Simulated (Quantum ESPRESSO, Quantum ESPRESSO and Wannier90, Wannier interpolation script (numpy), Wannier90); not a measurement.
## Strain and the Hall conductivities of MoP

Aim: follow the Hall conductivities of MoP as the cell is strained.

Method: PBE, plane waves, spinors with spin–orbit coupling; Wannier interpolation, in Quantum ESPRESSO and Wannier90.

## (1) The starting structure

It takes space group P-6m2 (No. 187, hexagonal). Conventional cell: a = 3.223 Å, b = 3.223 Å, c = 3.191 Å, α = 90.00°, β = 90.00°, γ = 120.00°. Nearest to Mo lie 6 P at 2.45 Å. P has 6 Mo at 2.45 Å nearest. Farther neighbours are not listed.

The cell is taken from the Crystallography Open Database. 

## (2) The state with spin–orbit coupling, Quantum ESPRESSO

A spin Hall current needs spin–orbit coupling here, so the states are spinors from the start. The run fixes the density and the energy scale for the windows of the Wannier step.

Contents of scf.in:

```
&control
  calculation = 'scf', prefix = 'w', outdir = './tmp', pseudo_dir = './pseudo'
/
&system
  ibrav = 0, nat = 2, ntyp = 2
  ecutwfc = 68
  occupations = 'smearing', smearing = 'fd', degauss = 0.003675
  nbnd = 37
  noncolin = .true., lspinorb = .true.
/
&electrons
  conv_thr = 1e-09, mixing_beta = 0.4, mixing_mode = 'plain', electron_maxstep = 100
/
CELL_PARAMETERS angstrom
 3.22300000 0.00000000 0.00000000
 -1.61150000 2.79119988 0.00000000
 0.00000000 0.00000000 3.19100000
ATOMIC_SPECIES
 Mo 1.0 Mo.upf
 P 1.0 P.upf
ATOMIC_POSITIONS crystal
 Mo 0.00000000 0.00000000 0.00000000
 P 0.33333333 0.66666667 0.50000000
K_POINTS automatic
 8 8 7 0 0 0
```

Launch:

```console
> OMP_NUM_THREADS=1 mpirun -n 4 pw.x -nk 4 -in scf.in > scf.out
```

Log:

```text
[excerpt: banner, timings and solver notes left out]
Program PWSCF v.7.5 starts
     bravais-lattice index     =            0
     lattice parameter (alat)  =       6.0906  a.u.
     unit-cell volume          =     193.7201 (a.u.)^3
     number of atoms/cell      =            2
     number of atomic types    =            2
     number of electrons       =        19.00
     number of Kohn-Sham states=           37
[...]
Called by electrons:
     Called by c_bands:
     Called by *egterg:
     Called by h_psi:
                                        0.00s GPU  (     362 calls)
     General routines
     Parallel routines
=------------------------------------------------------------------------------=
   JOB DONE.
=------------------------------------------------------------------------------=
=------------------------------------------------------------------------------=
   JOB DONE.
=------------------------------------------------------------------------------=
[key lines of the parts left out:]
!    total energy              =    -154.49598041 Ry
the Fermi energy is    17.4673 ev
convergence has been achieved in   9 iterations
```

The job ended after 14 s (4 MPI ranks of Arm Neoverse V2, shared host).

Read from the output:

| Quantity | Value |
| --- | --- |
| Fermi energy | 17.47 eV |

The run, held to time reversal, converged; its Fermi energy lies at 17.47 eV on this program's zero.

## (3) States on the Wannier mesh

This interface needs every point of a uniform mesh, without symmetry, and many empty states for the outer window.

Contents of nscf.in:

```
&control
  calculation = 'nscf', prefix = 'w', outdir = './tmp', pseudo_dir = './pseudo', verbosity = 'low'
/
&system
  ibrav = 0, nat = 2, ntyp = 2
  ecutwfc = 68
  occupations = 'smearing', smearing = 'fd', degauss = 0.003675
  nbnd = 62
  noncolin = .true., lspinorb = .true.
  nosym = .true., noinv = .true.
/
&electrons
  conv_thr = 1e-09, mixing_beta = 0.4, mixing_mode = 'plain', electron_maxstep = 100, diago_full_acc = .true.
/
CELL_PARAMETERS angstrom
 3.22300000 0.00000000 0.00000000
 -1.61150000 2.79119988 0.00000000
 0.00000000 0.00000000 3.19100000
ATOMIC_SPECIES
 Mo 1.0 Mo.upf
 P 1.0 P.upf
ATOMIC_POSITIONS crystal
 Mo 0.00000000 0.00000000 0.00000000
 P 0.33333333 0.66666667 0.50000000
K_POINTS crystal
100
 0.0000000000 0.0000000000 0.0000000000 0.01000000
 0.0000000000 0.0000000000 0.2500000000 0.01000000
 0.0000000000 0.0000000000 0.5000000000 0.01000000
 ... (the rest of the uniform mesh)
```

Launch:

```console
> OMP_NUM_THREADS=1 mpirun -n 4 pw.x -nk 4 -in nscf.in > nscf.out
```

Log:

```text
[excerpt: banner, timings and solver notes left out]
[banner, memory and clock lines left out]
     bravais-lattice index     =            0
     lattice parameter (alat)  =       6.0906  a.u.
     unit-cell volume          =     193.7201 (a.u.)^3
     number of atoms/cell      =            2
     number of atomic types    =            2
     number of electrons       =        19.00
     number of Kohn-Sham states=           62
     kinetic-energy cutoff     =      68.0000  Ry
     charge density cutoff     =     272.0000  Ry
[...]
Dense  grid:    14659 G-vectors     FFT dimensions: (  32,  32,  32)
     The potential is recalculated from file :
     ./tmp/w.save/charge-density
     Starting wfcs are   28 randomized atomic wfcs +   34 random wfcs
     Band Structure Calculation
     End of band structure calculation
     Number of k-points >= 100: set verbosity='high' to print the bands.
     the Fermi energy is    17.4670 ev
     (compare with:    17.4673 eV, computed in scf)
     XML data file, pseudopotentials, collected wavefunctions
                                        0.00s GPU  (    1208 calls)
                                        0.00s GPU  (    1208 calls)
```

Run time: 66 s. Hardware: 4 MPI ranks.

## (4) Overlaps, projections and spin matrices

Overlaps between neighbouring points give spreads and the position operator; the spin matrices serve the spin current.

Contents of pw2wan.in:

```
&inputpp
  outdir = './tmp', prefix = 'w', seedname = 'w'
  write_mmn = .true., write_amn = .true., write_spn = .true., spn_formatted = .true.
/
```

Launch:

```console
> OMP_NUM_THREADS=1 mpirun -n 4 pw2wannier90.x -in pw2wan.in > pw2wannier90.out
```

Log:

```text
[excerpt: banner, timings and solver notes left out]
[banner, memory and clock lines left out]
     Reading nscf_save data
     ./tmp/w.save/
     IMPORTANT: XC functional enforced from input :
     Exchange-correlation= PBE
                           (   1   4   3   4   0   0   0)
     Any further DFT definition will be discarded
     Please, verify this is what you really want
     Reading collected, re-writing distributed wavefunctions
      Spin CASE ( non-collinear )
  Wannier mode is: standalone
  -----------------
  *** Reading nnkp
  -----------------
[...]
0.000000    0.000000    0.000000  1  1  1    1.000000
[... cut ...]
  *** Compute  A projections
  Number of local k points =      100
  AMN calculated
  ---------------
  *** Compute  M
  ---------------
  Number of local k points =      100
  MMN calculated
  ------------------
  *** Compute  Spin
  ------------------
  Number of local k points =      100
  SPIN calculated
  *** Orbital terms are not computed
  *** SHC terms are not computed
  ----------------
  *** Write bands
  ----------------
  *** Plot info is not printed
  *** Parity info is not printed
  ------------
  *** Stop pp
  ------------
     Internal routines:
     Internal routines:
```

Elapsed: 18 s, on 4 MPI ranks; 70 s of CPU time.

## (5) Wannier90

Wannier90 first disentangles the subspace, then fixes the gauge.

Contents of w.win:

```
num_wann = 26
num_bands = 54
exclude_bands = 1-8
dis_win_max = 49.99
dis_froz_max = 20.47
dis_num_iter = 200
dis_conv_tol = 1e-7
dis_mix_ratio = 0.8
num_iter = 200
conv_tol = 1e-6
conv_window = 4
num_print_cycles = 50
guiding_centres = true
spinors = true
spn_formatted = true
write_u_matrices = true
begin projections
f=0.000000,0.000000,0.000000:s;p;d
f=0.333333,0.666667,0.500000:s;p
end projections
begin unit_cell_cart
ang
 3.22300000 0.00000000 0.00000000
 -1.61150000 2.79119988 0.00000000
 0.00000000 0.00000000 3.19100000
end unit_cell_cart
begin atoms_frac
Mo 0.00000000 0.00000000 0.00000000
P 0.33333333 0.66666667 0.50000000
end atoms_frac
mp_grid = 5 5 4
begin kpoints
 0.0000000000 0.0000000000 0.0000000000
 0.0000000000 0.0000000000 0.2500000000
 0.0000000000 0.0000000000 0.5000000000
 ... (the rest of the uniform mesh)
end kpoints
```

Launch:

```console
> OMP_NUM_THREADS=1 mpirun -n 4 wannier90.x w > wannier90.out
```

Log:

```text
[excerpt: banners, tables of k-points and intermediate centres left out]
                                    SYSTEM
                                    ------
                              Lattice Vectors (Ang)
                    a_1     3.223000   0.000000   0.000000
                    a_2    -1.611500   2.791200   0.000000
                    a_3     0.000000   0.000000   3.191000
                   Unit Cell Volume:      28.70635  (Ang^3)
                        Reciprocal-Space Vectors (Ang^-1)
                    b_1     1.949483   1.125535  -0.000000
[...]
 All done: wannier90 exiting
```

Read from the output:

```
gauge-invariant spread : 23.88 Å²
diagonal spread        : 0.01737 Å²
off-diagonal spread    : 6.793 Å²
total spread           : 30.69 Å²
```

Interpolated by postw90 (geninterp) along a path through the zone, the model misses the run's bands near the Fermi energy by 16 meV r.m.s. (106 meV at most).

## (6) Sums over the zone

The spin Berry curvature peaks sharply where spin–orbit coupling splits states near the Fermi energy, so the sum is repeated on finer meshes, and a temperature smooths the occupation step.

A script takes Wannier90's subspace and gauge as they are, with no iterations of its own, and reads the exact spin matrices. Pairs of states closer than 0.02 eV are damped in the spin and orbital sums (the key broadening serves the optics alone). Meshes are rounded to multiples of the Wannier mesh, and the results are averaged over the point group, which imposes its zeros and equalities. 

Contents of berry.in:

```
seed = w
model = wannier90
reduce_mesh = true
fermi_energy = 17.46732
temperature = 300
threads = 4
electrons = 11
meshes = 30 30 24  60 60 48  95 95 76
outer_window = 3.27 49.99
frozen_window = 3.27 20.47
broadening = 0.05
plane = -0.5 -0.0 -0.5  1 0 0  0 0 1
plane_points = 61
node_window = 0.2
node_mesh = 14
```

Launch:

```console
> python berry.py berry.in
```

Log:

```text
Wannier interpolation of Berry-phase quantities

 bands 54, functions 26, k-points 100 (5 5 4), neighbours 8
 states in the outer window: 50 to 52; frozen: 14 to 18
 subspace: Omega_I = 23.8847 A^2 [...]; least singular value of the projections 1.13e-01; [...]; share on the trial orbitals 0.9525
 total spread 30.6948 A^2
   n      centre (A)                     spread (A^2)
   1    0.1799    0.5376   -0.0672     1.3222
   2    0.1835    0.5370   -0.0739     1.3231
   3    0.0047    0.3535    0.6692     1.3531
   4    0.0136    0.3557    0.6652     1.3525
   5   -0.5993    0.4571   -0.2774     1.3530
   6   -0.5980    0.4629   -0.2582     1.3540
[...]
sums are averaged over 24 operations of the point group (12 with time reversal)
 Fermi level of the model for 11 electrons at 300 K: 17.3811 eV (-86 meV from the typed one)
 model ready after 4 s

 anomalous Hall conductivity at the Fermi level (S/cm)
   mesh            T = 0: yz          zx          xy    |  T: yz          zx          xy       seconds   points summed
   30   30   24          0.0         0.0         0.0  |         0.0         0.0         0.0       7.4     21600
   60   60   48          0.0         0.0         0.0  |         0.0         0.0         0.0       4.5     13300
   95   95   76          0.0         0.0         0.0  |         0.0         0.0         0.0      13.4     40000
 mesh 30 30 24: spin Hall z:xy x:yz y:zx     260.4     247.7     148.2; orbital    2066.6    2552.6    3330.1; Nernst   0.000   0.000   0.000
 mesh 60 60 48: spin Hall z:xy x:yz y:zx     254.7     232.3     101.0; orbital    2074.6    2551.8    3341.6; Nernst   0.000   0.000   0.000
 mesh 95 95 76: spin Hall z:xy x:yz y:zx     254.6     235.7      91.3; orbital    2077.1    2551.6    3341.9; Nernst   0.000   0.000   0.000
 largest part removed by the averaging on the shifted mesh 30 30 24 (noise of model and mesh): ahc 1, shc 30, ohc 26

 at the Fermi level, T = 300 K: states below 11.000, density of states 0.781 /eV a cell
[...]
plasma energies xx yy zz (eV):    5.111    5.111    5.962
[...]
spin Hall conductivity ((hbar/e) S/cm); rows current, columns field
   x         0.0        0.0        0.0
             0.0        0.0      235.7
             0.0      -91.3        0.0
   y         0.0        0.0     -235.7
             0.0        0.0        0.0
            91.3        0.0        0.0
   z         0.0      254.6        0.0
          -254.6        0.0        0.0
             0.0        0.0        0.0
 orbital (atom-centred) Hall conductivity ((hbar/e) S/cm); rows current, columns field
   x         0.0        0.0        0.0
             0.0        0.0     2551.6
             0.0    -3341.9        0.0
   y         0.0        0.0    -2551.6
             0.0        0.0        0.0
          3341.9        0.0        0.0
   z         0.0     2077.1        0.0
         -2077.1        0.0        0.0
             0.0        0.0        0.0
[...]
curvature map on 61 x 61 points: largest |Omega| x y z (A^2)       35.5       28.1      151.0

 touching points of neighbouring bands within 0.2 eV: 6 found (1 s; the search isn't exhaustive)
    k (fractional)              lower band  E-EF (eV)  Chern number
   0.0000  -0.2000   0.0000       11       0.038 line or unresolved
   0.0000   0.2000   0.0000       11       0.038 line or unresolved
   0.2000   0.0000   0.0000       11       0.038 line or unresolved
  -0.2000   0.0000   0.0000       11       0.038 line or unresolved
  -0.2000   0.2000   0.0000       11       0.038 line or unresolved
   0.2000  -0.2000   0.0000       11       0.038 line or unresolved

 done after 33 s
```

It took 34 s on 4 threads; peak memory 0.29 GiB.

Counting electrons on the dense mesh moves the Fermi energy by -86 meV from the typed one; the mesh and smearing of the self-consistent run and the miss of the model all enter. All sums of the script use the moved value.

The model follows the run's bands within 1.5 eV of the Fermi energy to 16 meV r.m.s. and 106 meV at worst, inside the 50 and 400 meV that were set as limits.

On the meshes from coarse to fine the spin Hall component z:xy at 300 K reads 260, 255 and 255 (hbar/e) S/cm. The last step changes it by under 1 %, so at the Fermi energy the sum has settled for this model.

T = 300 K, mesh [95, 95, 76]. Spin Hall conductivity against shift of the Fermi energy, zero at the neutral filling; values in (hbar/e) S/cm:

```csv
shift of the Fermi energy (eV),z:xy,x:yz,y:zx
-1.50,-109,-141,-283
-1.35,-56.4,-313,-234
-1.20,-3.5,-408,-259
-1.05,36.2,-284,-200
-0.95,72,-44.5,-112
-0.80,111,246,239
-0.65,75.1,300,276
-0.50,121,373,299
-0.35,175,359,249
-0.20,204,297,190
-0.05,240,248,120
0.00,255,236,91.3
0.05,272,222,70
0.20,326,196,10.2
0.35,356,188,-23.5
0.50,276,179,-36.3
0.65,233,85.9,-21.8
0.80,121,21.9,-33.5
0.95,49.2,1.6,-52.9
1.05,1.1,-14.7,-36.3
1.20,-180,-52.8,-3.2
1.35,-164,-13.2,16
1.50,-47.9,-22.2,82.3
```

## (7) SCF on spinors, Quantum ESPRESSO

The cell is changed (volume strain -0.080, counted from the unstrained cell), and the chain is run anew.

The cell differs from the one that the last finished run ended in (a 3.223 → 3.135 Å, b 3.223 → 3.135 Å, c 3.191 → 3.104 Å).

Edit scf.in of step 2 so:

```diff
@@ -14,5 +14,5 @@
 CELL_PARAMETERS angstrom
- 3.22300000 0.00000000 0.00000000
- -1.61150000 2.79119988 0.00000000
- 0.00000000 0.00000000 3.19100000
+ 3.13465379 0.00000000 0.00000000
+ -1.56732689 2.71468981 0.00000000
+ 0.00000000 0.00000000 3.10353094
 ATOMIC_SPECIES
```

Launch:

```console
> OMP_NUM_THREADS=1 mpirun -n 4 pw.x -nk 4 -in scf.in > scf.out
```

Log:

```text
[excerpt: banner, timings and solver notes left out]
[banner, memory and clock lines left out]
     bravais-lattice index     =            0
     lattice parameter (alat)  =       5.9236  a.u.
     unit-cell volume          =     178.2225 (a.u.)^3
     number of atoms/cell      =            2
     number of atomic types    =            2
     number of electrons       =        19.00
     number of Kohn-Sham states=           37
[...]
The total energy is F=E-TS. E is the sum of the following terms:
     one-electron contribution =     -22.98623411 Ry
     hartree contribution      =      23.61800361 Ry
     xc contribution           =     -25.13196789 Ry
     ewald contribution        =    -129.98057165 Ry
     convergence has been achieved in   9 iterations
     XML data file, charge density, pseudopotentials, collected wavefunctions
                                        0.00s GPU  (     360 calls)
                                        0.00s GPU  (     360 calls)
[key lines of the parts left out:]
!    total energy              =    -154.48122636 Ry
the Fermi energy is    19.2683 ev
```

The job ended after 13 s (4 MPI ranks; 53 s of CPU time).

Numbers from this step:

| Item | Value |
| --- | --- |
| Fermi energy | 19.27 eV |

The run, held to time reversal, converged; its Fermi energy lies at 19.27 eV on this program's zero.

## (8) Subspace and localisation

Wannier90 is run for this member, with up to 200 localisation steps.

Contents of w.win:

```
num_wann = 26
num_bands = 54
exclude_bands = 1-8
dis_win_max = 53.49
dis_froz_max = 22.27
dis_num_iter = 200
dis_conv_tol = 1e-7
dis_mix_ratio = 0.8
num_iter = 200
conv_tol = 1e-6
conv_window = 4
num_print_cycles = 50
guiding_centres = true
spinors = true
spn_formatted = true
write_u_matrices = true
begin projections
f=0.000000,0.000000,0.000000:s;p;d
f=0.333333,0.666667,0.500000:s;p
end projections
begin unit_cell_cart
ang
 3.13465379 0.00000000 0.00000000
 -1.56732689 2.71468981 0.00000000
 0.00000000 0.00000000 3.10353094
end unit_cell_cart
begin atoms_frac
Mo 0.00000000 0.00000000 0.00000000
P 0.33333333 0.66666667 0.50000000
end atoms_frac
mp_grid = 5 5 5
begin kpoints
 0.0000000000 0.0000000000 0.0000000000
 0.0000000000 0.0000000000 0.2000000000
 0.0000000000 0.0000000000 0.4000000000
 ... (the rest of the uniform mesh)
end kpoints
```

Launch:

```console
> OMP_NUM_THREADS=1 mpirun -n 4 wannier90.x w > wannier90.out
```

Log:

```text
[excerpt: banners, tables of k-points and intermediate centres left out]
                                    SYSTEM
                                    ------
                              Lattice Vectors (Ang)
                    a_1     3.134654   0.000000   0.000000
                    a_2    -1.567327   2.714690   0.000000
                    a_3     0.000000   0.000000   3.103531
                   Unit Cell Volume:      26.40985  (Ang^3)
                        Reciprocal-Space Vectors (Ang^-1)
                    b_1     2.004427   1.157257  -0.000000
[...]
 All done: wannier90 exiting
```

Wannier90's subspace iteration was stopped at its cap, which is common practice; the check of the interpolation is the first test of the model.

Numbers from this step:

- gauge-invariant spread: 23.60 Å²
- diagonal spread: 0.02126 Å²
- off-diagonal spread: 6.994 Å²
- total spread: 30.62 Å²

Interpolated by postw90 (geninterp) along a path through the zone, the model misses the run's bands near the Fermi energy by 15 meV r.m.s. (63 meV at most).

[end of part 1 of 2]

[Logs and program files are shortened in this print: banners, set-up blocks, solver, clock and traceback lines can be left out without a mark of their own.]

[Logs are printed without paths, hosts, clocks, repeated set-up lines and the standing remarks that a program may print on its own settings, such as how far it seeks lower states.]

[Hosts, paths, dates, database ids (printed as entryN), source tags and the programs' standing remarks are cut or masked in the printed files.]

[Where a cell is said to come from a database of computed structures, the database is the Materials Project.]

[Lattice constants of own cells that a recipe calls measured were typed without a cited source.]
